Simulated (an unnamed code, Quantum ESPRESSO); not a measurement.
# Bilayer H-MoS2: surface electronic structure, part 4 of 6

How far below the vacuum do the levels of bilayer H-MoS2 lie, and where along the normal do they sit?

From the literature, measured:
- Band energy, upper valence subband at Gamma (VB maximum), binding energy against Fermi level (approximate): 1.3 eV (ARPES; MBE-grown, nominal 1.4 ML, bilayer growth on graphene/Ir(111); 20 K; Mixed-thickness sample (1.4 ML total coverage); relative to the substrate-dependent Fermi level). “Narrow photoluminescence peak of epitaxial MoS2 on graphene/Ir(111)”, 2018, arxiv:1809.01886.
- Band energy, valence band maximum at Gamma relative to Fermi level, bilayer: -1.25 eV (ARPES; CVD bilayer flake transferred onto epitaxial graphene on SiC; 300 K; Referenced to the Fermi level, so depends on doping and band alignment with the graphene/SiC substrate). “Large area molybdenum disulphide- epitaxial graphene vertical Van der Waals heterostructures”, 2016, pmc:4894673.
- Band energy, shift of valence band maximum towards Fermi level from monolayer to bilayer: 0.15 eV (spatially resolved valence-band photoemission (XPEEM); APCVD-grown islands on graphite; 20 K; Difference between two island locations on HOPG, from angle-integrated spectra relative to Fermi level; measurement temperature not shown in the passage). “Inter-Layer Coupling Induced Valence Band Edge Shift in Mono- to Few-Layer MoS2”, 2017, pmc:5233980.

The unnamed code and Quantum ESPRESSO 7.5; DFT, PBEsol, plane-wave PAW, default files, scalar-relativistic (the session's first sound run).

So far, gap on the k-mesh (eV): step 2 (the crystal that the slab is cut from) 0.841.

**5. The same cell in Quantum ESPRESSO**

This step: DFT, PBEsol, plane waves, ultrasoft GBRV pseudopotentials, scalar-relativistic (Quantum ESPRESSO 7.5).

The main run's cell is run in Quantum ESPRESSO, with other potentials, to see which digits hang on the program.

File scf.in:

```
&control
  calculation = 'scf'
  prefix = 'pes'
  outdir = './tmp'
  pseudo_dir = './pp'
  tprnfor = .true.
/
&system
  ibrav = 0
  nat = 6
  ntyp = 2
  ecutwfc = 40.0
  ecutrho = 200.0
  occupations = 'smearing'
  nbnd = 34
  smearing = 'fd'
  degauss = 0.00147
/
&electrons
  conv_thr = 3.6e-08
  mixing_beta = 0.3
  electron_maxstep = 120
  mixing_mode = 'local-TF'
/
ATOMIC_SPECIES
S 32.0600 s_pbesol_v1.4.uspp.F.UPF
Mo 95.9500 mo_pbesol_v1.uspp.F.UPF
CELL_PARAMETERS angstrom
 3.112862662 0.000000000 -0.000000000
 -1.556431331 2.695818144 0.000000000
 -0.000000000 0.000000000 24.292296000
ATOMIC_POSITIONS crystal
S 0.333333333 0.666666667 0.685088443
Mo 0.666666667 0.333333333 0.620703891
S 0.333333333 0.666666667 0.556332152
S 0.666666667 0.333333333 0.443667848
Mo 0.333333333 0.666666667 0.379296109
S 0.666666667 0.333333333 0.314911557
K_POINTS automatic
12 12 1 0 0 0
```

Run with:

```
> OMP_NUM_THREADS=1 mpirun -n 4 pw.x -nk 4 -in scf.in > scf.out
```

The program printed:

```text
Program PWSCF v.7.5 starts

     This program is part of the open-source Quantum ESPRESSO suite
     for quantum simulation of materials; please cite
         "P. Giannozzi et al., J. Phys.:Condens. Matter 21 395502 (2009);
         "P. Giannozzi et al., J. Phys.:Condens. Matter 29 465901 (2017);
         "P. Giannozzi et al., J. Chem. Phys. 152 154105 (2020);
          URL
     in publications or presentations arising from this work. More details at

     Parallel version (MPI & OpenMP), running on       4 processor cores
     Number of MPI processes:                 4
     Threads/MPI process:                     1

     MPI processes distributed on     1 nodes
     26739 MiB available memory on the printing compute node when the environment starts

     Current dimensions of program PWSCF are:
     Max number of different atomic species (ntypx) = 10
     Max number of k-points (npk) =  40000
     Max angular momentum in pseudopotentials (lmaxx) =  4
     Message from routine setup:
     using ibrav=0 with symmetry is DISCOURAGED, use correct ibrav instead

     K-points division:     npool     =       4
     Subspace diagonalization in iterative solution of the eigenvalue problem:
     a serial algorithm will be used

     G-vector sticks info
     --------------------
     sticks:   dense  smooth     PW     G-vecs:    dense   smooth      PW
     Sum         475     379    121                65649    47015    8191

     Using Slab Decomposition

     bravais-lattice index     =            0
     lattice parameter (alat)  =       5.8825  a.u.
     unit-cell volume          =    1375.6746 (a.u.)^3
     number of atoms/cell      =            6
     number of atomic types    =            2
     number of electrons       =        52.00
     number of Kohn-Sham states=           34
     kinetic-energy cutoff     =      40.0000  Ry
     charge density cutoff     =     200.0000  Ry
     scf convergence threshold =      3.6E-08
     mixing beta               =       0.3000
     number of iterations used =            8  local-TF  mixing
     Exchange-correlation= SLA  PW   PSX  PSC
                           (   1   4  10   8   0   0   0)

     celldm(1)=   5.882458  celldm(2)=   0.000000  celldm(3)=   0.000000
     celldm(4)=   0.000000  celldm(5)=   0.000000  celldm(6)=   0.000000

     crystal axes: (cart. coord. in units of alat)
               a(1) = (   1.000000   0.000000  -0.000000 )
               a(2) = (  -0.500000   0.866025   0.000000 )
               a(3) = (  -0.000000   0.000000   7.803844 )

     reciprocal axes: (cart. coord. in units 2 pi/alat)
               b(1) = (  1.000000  0.577350  0.000000 )
               b(2) = ( -0.000000  1.154701 -0.000000 )
               b(3) = (  0.000000  0.000000  0.128142 )

     PseudoPot. # 1 for S  read from file:
     ./pp/s_pbesol_v1.4.uspp.F.UPF
     Pseudo is Ultrasoft + core correction, Zval =  6.0
     Generated by new atomic code, or converted to UPF format
     Using radial grid of  907 points,  6 beta functions with:
                l(1) =   0
                l(2) =   0
                l(3) =   1
                l(4) =   1
                l(5) =   2
                l(6) =   2
     Q(r) pseudized with  8 coefficients,  rinner =    1.300   1.300   1.300
                                                       1.300   1.300

     PseudoPot. # 2 for Mo read from file:
     ./pp/mo_pbesol_v1.uspp.F.UPF
     Pseudo is Ultrasoft + core correction, Zval = 14.0
     Generated by new atomic code, or converted to UPF format
     Using radial grid of  889 points,  6 beta functions with:
                l(1) =   0
                l(2) =   0
                l(3) =   1
                l(4) =   1
                l(5) =   2
                l(6) =   2
     Q(r) pseudized with  6 coefficients,  rinner =    1.000   1.000   1.000
                                                       1.000   1.000

     atomic species   valence    mass     pseudopotential
     S                 6.00    32.06000     S ( 1.00)
     Mo               14.00    95.95000     Mo( 1.00)

     12 Sym. Ops., with inversion, found

   Cartesian axes

     site n.     atom                  positions (alat units)
         1        S      tau(   1) = (  -0.0000000   0.5773503   5.3463236  )
         2        Mo     tau(   2) = (   0.5000000   0.2886751   4.8438766  )
         3        S      tau(   3) = (  -0.0000000   0.5773503   4.3415296  )
         4        S      tau(   4) = (   0.5000000   0.2886751   3.4623149  )
         5        Mo     tau(   5) = (  -0.0000000   0.5773503   2.9599678  )
         6        S      tau(   6) = (   0.5000000   0.2886751   2.4575208  )

     number of k points=    19  Fermi-Dirac smearing, width (Ry)=  0.0015
                       cart. coord. in units 2pi/alat
        k(    1) = (   0.0000000   0.0000000   0.0000000), wk =   0.0138889
        k(    2) = (   0.0000000   0.0962250   0.0000000), wk =   0.0833333
        k(    3) = (   0.0000000   0.1924501   0.0000000), wk =   0.0833333
        k(    4) = (   0.0000000   0.2886751   0.0000000), wk =   0.0833333
        k(    5) = (   0.0000000   0.3849002   0.0000000), wk =   0.0833333
        k(    6) = (   0.0000000   0.4811252   0.0000000), wk =   0.0833333
        k(    7) = (   0.0000000  -0.5773503   0.0000000), wk =   0.0416667
        k(    8) = (   0.0833333   0.1443376   0.0000000), wk =   0.0833333
        k(    9) = (   0.0833333   0.2405626   0.0000000), wk =   0.1666667
        k(   10) = (   0.0833333   0.3367877   0.0000000), wk =   0.1666667
        k(   11) = (   0.0833333   0.4330127   0.0000000), wk =   0.1666667
        k(   12) = (   0.0833333   0.5292377   0.0000000), wk =   0.1666667
        k(   13) = (   0.1666667   0.2886751   0.0000000), wk =   0.0833333
        k(   14) = (   0.1666667   0.3849002   0.0000000), wk =   0.1666667
        k(   15) = (   0.1666667   0.4811252   0.0000000), wk =   0.1666667
        k(   16) = (   0.1666667   0.5773503   0.0000000), wk =   0.0833333
        k(   17) = (   0.2500000   0.4330127   0.0000000), wk =   0.0833333
        k(   18) = (   0.2500000   0.5292377   0.0000000), wk =   0.1666667
        k(   19) = (   0.3333333   0.5773503   0.0000000), wk =   0.0277778

     Dense  grid:    65649 G-vectors     FFT dimensions: (  27,  27, 216)

     Smooth grid:    47015 G-vectors     FFT dimensions: (  24,  24, 192)

     Initial potential from superposition of free atoms

     starting charge      51.9979, renormalised to      52.0000

[...]
total energy              =    -375.14600716 Ry
     estimated scf accuracy    <       0.00036047 Ry

     iteration # 10     ecut=    40.00 Ry     beta= 0.30
     Davidson diagonalization with overlap
     ethr =  6.93E-07,  avg # of iterations =  2.7

     negative rho (up, down):  3.113E-03 0.000E+00

     total energy              =    -375.14577639 Ry
     estimated scf accuracy    <       0.00097388 Ry

     iteration # 11     ecut=    40.00 Ry     beta= 0.30
     Davidson diagonalization with overlap
     ethr =  6.93E-07,  avg # of iterations =  2.0

     negative rho (up, down):  3.040E-03 0.000E+00

     total energy              =    -375.14580506 Ry
     estimated scf accuracy    <       0.00018309 Ry

     iteration # 12     ecut=    40.00 Ry     beta= 0.30
     Davidson diagonalization with overlap
     ethr =  3.52E-07,  avg # of iterations =  2.0

     negative rho (up, down):  3.070E-03 0.000E+00

     total energy              =    -375.14580352 Ry
     estimated scf accuracy    <       0.00003254 Ry

     iteration # 13     ecut=    40.00 Ry     beta= 0.30
     Davidson diagonalization with overlap
     ethr =  6.26E-08,  avg # of iterations =  3.6

     negative rho (up, down):  3.106E-03 0.000E+00

     total energy              =    -375.14581475 Ry
     estimated scf accuracy    <       0.00000941 Ry

     iteration # 14     ecut=    40.00 Ry     beta= 0.30
     Davidson diagonalization with overlap
     ethr =  1.81E-08,  avg # of iterations =  2.0

     negative rho (up, down):  3.100E-03 0.000E+00

     total energy              =    -375.14581739 Ry
     estimated scf accuracy    <       0.00000223 Ry

     iteration # 15     ecut=    40.00 Ry     beta= 0.30
     Davidson diagonalization with overlap
     ethr =  4.29E-09,  avg # of iterations =  1.1

     negative rho (up, down):  3.096E-03 0.000E+00

     total energy              =    -375.14581738 Ry
     estimated scf accuracy    <       0.00000037 Ry

     iteration # 16     ecut=    40.00 Ry     beta= 0.30
     Davidson diagonalization with overlap
     ethr =  7.17E-10,  avg # of iterations =  4.0

     negative rho (up, down):  3.100E-03 0.000E+00

     End of self-consistent calculation

          k = 0.0000 0.0000 0.0000 (  5811 PWs)   bands (ev):

   -58.1523 -58.1522 -32.3737 -32.3736 -32.0748 -32.0748 -32.0748 -32.0748
   -11.9609 -11.6927 -10.6300 -10.2439  -3.7795  -2.9988  -0.0852  -0.0558
    -0.0558  -0.0435  -0.0435   1.1037   1.1037   1.1487   1.1487   1.2687
     2.1762   3.1832   5.4604   5.4604   5.5022   5.5022   5.6868   5.6868
     5.8339   5.8339

          k = 0.0000 0.0962 0.0000 (  5835 PWs)   bands (ev):

   -58.1489 -58.1489 -32.3672 -32.3671 -32.1075 -32.1075 -32.0822 -32.0822
   -11.8473 -11.5797 -10.5756 -10.2015  -3.6553  -2.8752  -0.3454  -0.3050
    -0.2832   0.0597   0.0775   0.5227   0.9223   0.9714   1.2486   1.6386
     2.1741   2.9957   5.3486   5.3650   5.4529   5.4916   5.5117   5.6753
     5.6938   5.7506

          k = 0.0000 0.1925 0.0000 (  5812 PWs)   bands (ev):

   -58.1396 -58.1396 -32.3494 -32.3492 -32.1960 -32.1960 -32.1022 -32.1022
   -11.5225 -11.2583 -10.4202 -10.0817  -3.3390  -2.5781  -0.9370  -0.8522
    -0.7927  -0.2083   0.3733   0.4139   0.5071   0.5572   1.2461   1.6877
     2.0601   2.4095   4.8542   5.0990   5.2104   5.2482   5.4247   5.5496
     6.0703   6.1868

          k = 0.0000 0.2887 0.0000 (  5862 PWs)   bands (ev):

   -58.1269 -58.1269 -32.3249 -32.3248 -32.3151 -32.3150 -32.1294 -32.1294
   -11.0355 -10.7829 -10.1879  -9.9078  -3.0536  -2.4466  -1.6047  -1.3405
    -1.2474  -0.8974   0.0255   0.0938   0.8285   0.8885   0.9626   1.3731
     1.6747   1.7803   4.5795   4.9428   5.0365   5.1436   5.5112   5.9940
     6.4571   6.6637

          k = 0.0000 0.3849 0.0000 (  5882 PWs)   bands (ev):

[...]
6.7110   7.0060

          k = 0.0000 0.4811 0.0000 (  5872 PWs)   bands (ev):

[...]
6.8309   7.1892

          k = 0.0000-0.5774 0.0000 (  5880 PWs)   bands (ev):

[...]
6.8628   7.2439

          k = 0.0833 0.1443 0.0000 (  5834 PWs)   bands (ev):

[...]
6.0172   6.0957

          k = 0.0833 0.2406 0.0000 (  5838 PWs)   bands (ev):

[...]
6.4542   6.6472

          k = 0.0833 0.3368 0.0000 (  5873 PWs)   bands (ev):

[...]
6.7446   7.0779

          k = 0.0833 0.4330 0.0000 (  5876 PWs)   bands (ev):

[...]
6.7777   7.2476

          k = 0.0833 0.5292 0.0000 (  5897 PWs)   bands (ev):

[...]
6.8446   7.1259

          k = 0.1667 0.2887 0.0000 (  5880 PWs)   bands (ev):

[...]
6.8188   7.1746

          k = 0.1667 0.3849 0.0000 (  5900 PWs)   bands (ev):

[...]
6.9679   7.4669

          k = 0.1667 0.4811 0.0000 (  5903 PWs)   bands (ev):

[...]
6.9724   7.5004

          k = 0.1667 0.5774 0.0000 (  5900 PWs)   bands (ev):

[...]
6.9831   7.4479

          k = 0.2500 0.4330 0.0000 (  5890 PWs)   bands (ev):

[...]
7.1968   7.6839

          k = 0.2500 0.5292 0.0000 (  5919 PWs)   bands (ev):

   -58.0966 -58.0966 -32.4660 -32.4660 -32.3214 -32.3214 -32.2668 -32.2668
    -9.5503  -9.4305  -9.4264  -9.4190  -3.0994  -2.9539  -2.8097  -2.6655
    -1.6308  -1.3313  -1.0754  -0.8385  -0.5876  -0.3493   0.3444   0.7057
     2.2647   2.4124   4.6367   4.7364   5.2605   5.9461   5.9946   6.1668
     7.4247   7.7543

          k = 0.3333 0.5774 0.0000 (  5910 PWs)   bands (ev):

   -58.0949 -58.0949 -32.4303 -32.4303 -32.3769 -32.3769 -32.2635 -32.2635
    -9.4182  -9.4182  -9.3528  -9.3528  -3.2504  -3.0958  -2.3709  -2.3709
    -1.8619  -1.6334  -1.1870  -1.1870  -0.4831  -0.4831   0.4019   0.4019
     2.4554   2.6074   4.4604   4.4604   5.1121   5.9036   6.2729   6.2729
     7.7507   7.7507

     the Fermi energy is     3.6806 ev

!    total energy              =    -375.14581750 Ry
     estimated scf accuracy    <       0.00000001 Ry
     smearing contrib. (-TS)   =      -0.00000000 Ry
     internal energy E=F+TS    =    -375.14581750 Ry

     The total energy is F=E-TS. E is the sum of the following terms:
     one-electron contribution =   -2755.03856549 Ry
     hartree contribution      =    1385.02171233 Ry
     xc contribution           =     -72.16192203 Ry
     ewald contribution        =    1067.03295769 Ry

     convergence has been achieved in  16 iterations

     negative rho (up, down):  3.100E-03 0.000E+00

     Forces acting on atoms (cartesian axes, Ry/au):

     atom    1 type  1   force =     0.00000000   -0.00000000    0.00211836
     atom    2 type  2   force =     0.00000000    0.00000000    0.00382483
     atom    3 type  1   force =     0.00000000    0.00000000    0.00229186
     atom    4 type  1   force =     0.00000000    0.00000000   -0.00229186
     atom    5 type  2   force =     0.00000000    0.00000000   -0.00382483
     atom    6 type  1   force =     0.00000000   -0.00000000   -0.00211836

     Total force =     0.006981     Total SCF correction =     0.000149

     XML data file, charge density, pseudopotentials, collected wavefunctions

     Called by init_run:

     Called by electrons:

     Called by c_bands:

     Called by *egterg:

     Called by h_psi:

     General routines

     Parallel routines

=------------------------------------------------------------------------------=
   JOB DONE.
=------------------------------------------------------------------------------=
```

Numbers from this step:

- free energy: -5104.1189 eV
- Fermi energy: 3.681 eV
- gap on the k-mesh: 1.022 eV

**6. Quantum ESPRESSO: planar potential**

pp.x writes the bare plus Hartree potential and average.x takes its planar mean, whose flat part in the vacuum is the vacuum level.

File pp.in:

```
&inputpp
  prefix = 'pes'
  outdir = './tmp'
  filplot = 'v.dat'
  plot_num = 11
/
```

File average.in:

```
1
v.dat
1.0
400
3
3.779
```

Run with:

```
> OMP_NUM_THREADS=1 pp.x -in pp.in > pp.out
> OMP_NUM_THREADS=1 average.x < average.in > average.out
```

The program printed:

```text
[banner, memory and clock lines left out]
Program POST-PROC v.7.5 starts

          URL

     ./tmp/pes.save/

     IMPORTANT: XC functional enforced from input :
     Exchange-correlation= PBESOL
                           (   1   4  10   8   0   0   0)
     Any further DFT definition will be discarded
     Please, verify this is what you really want

     G-vector sticks info

     negative rho (up, down):  3.100E-03 0.000E+00

     Calling punch_plot, plot_num =  11
     Writing data to file  v.dat
     Message from routine chdens:
     namelist plot not found or invalid, exiting
```

Hardware: 1 MPI rank.

This step gave:

- ionisation potential, upper face: 5.308 eV
- upper vacuum level less the lowest empty level (Kohn–Sham affinity): 4.286 eV
- ionisation potential, lower face: 5.308 eV

The planar mean, electrostatic potential oscillates, so the rows of the table below give means over windows of 1.91 Å about each position, cut where the curve ends. Its maxima inside the range that stand out by 2 % of the span (Å: eV): 8.3: -6.55, 10.1: -6.58, 12.1: 3.96, 14.2: -6.58, 16.0: -6.55. Its minima: 7.7: -14.8, 9.2: -28.8, 10.7: -14.8, 13.5: -14.8, 15.1: -28.8, 16.6: -14.8.

From the valence-band maximum. Planar mean, electrostatic potential against z; means over each step:

z (Å), planar mean, electrostatic potential (eV) and a bar from the least value:
```
     0.95        5.3 ##############################
     2.86        5.3 ##############################
     4.77        5.3 ##############################
     6.68       -0.7 ######################
     8.59      -16.6 
    10.50      -10.5 ########
    12.41       -0.3 ######################
    14.32      -15.9 #
    16.23      -12.0 ######
    18.14        3.7 ############################
    20.05        5.3 ##############################
    21.96        5.3 ##############################
    23.87        5.3 ##############################
```

(Continued in part 5 of 6.)

[Logs are printed without paths, hosts, clocks, repeated set-up lines and the standing remarks that a program may print on its own settings, such as how far it seeks lower states.]

[Hosts, paths, dates, database ids (printed as entryN), source tags and the programs' standing remarks are cut or masked in the printed files.]

[Maps of the electrostatic potential energy from the unnamed code leave out the sawtooth potential of an applied field or a dipole correction, so their vacuum need not be flat; work functions include it.]
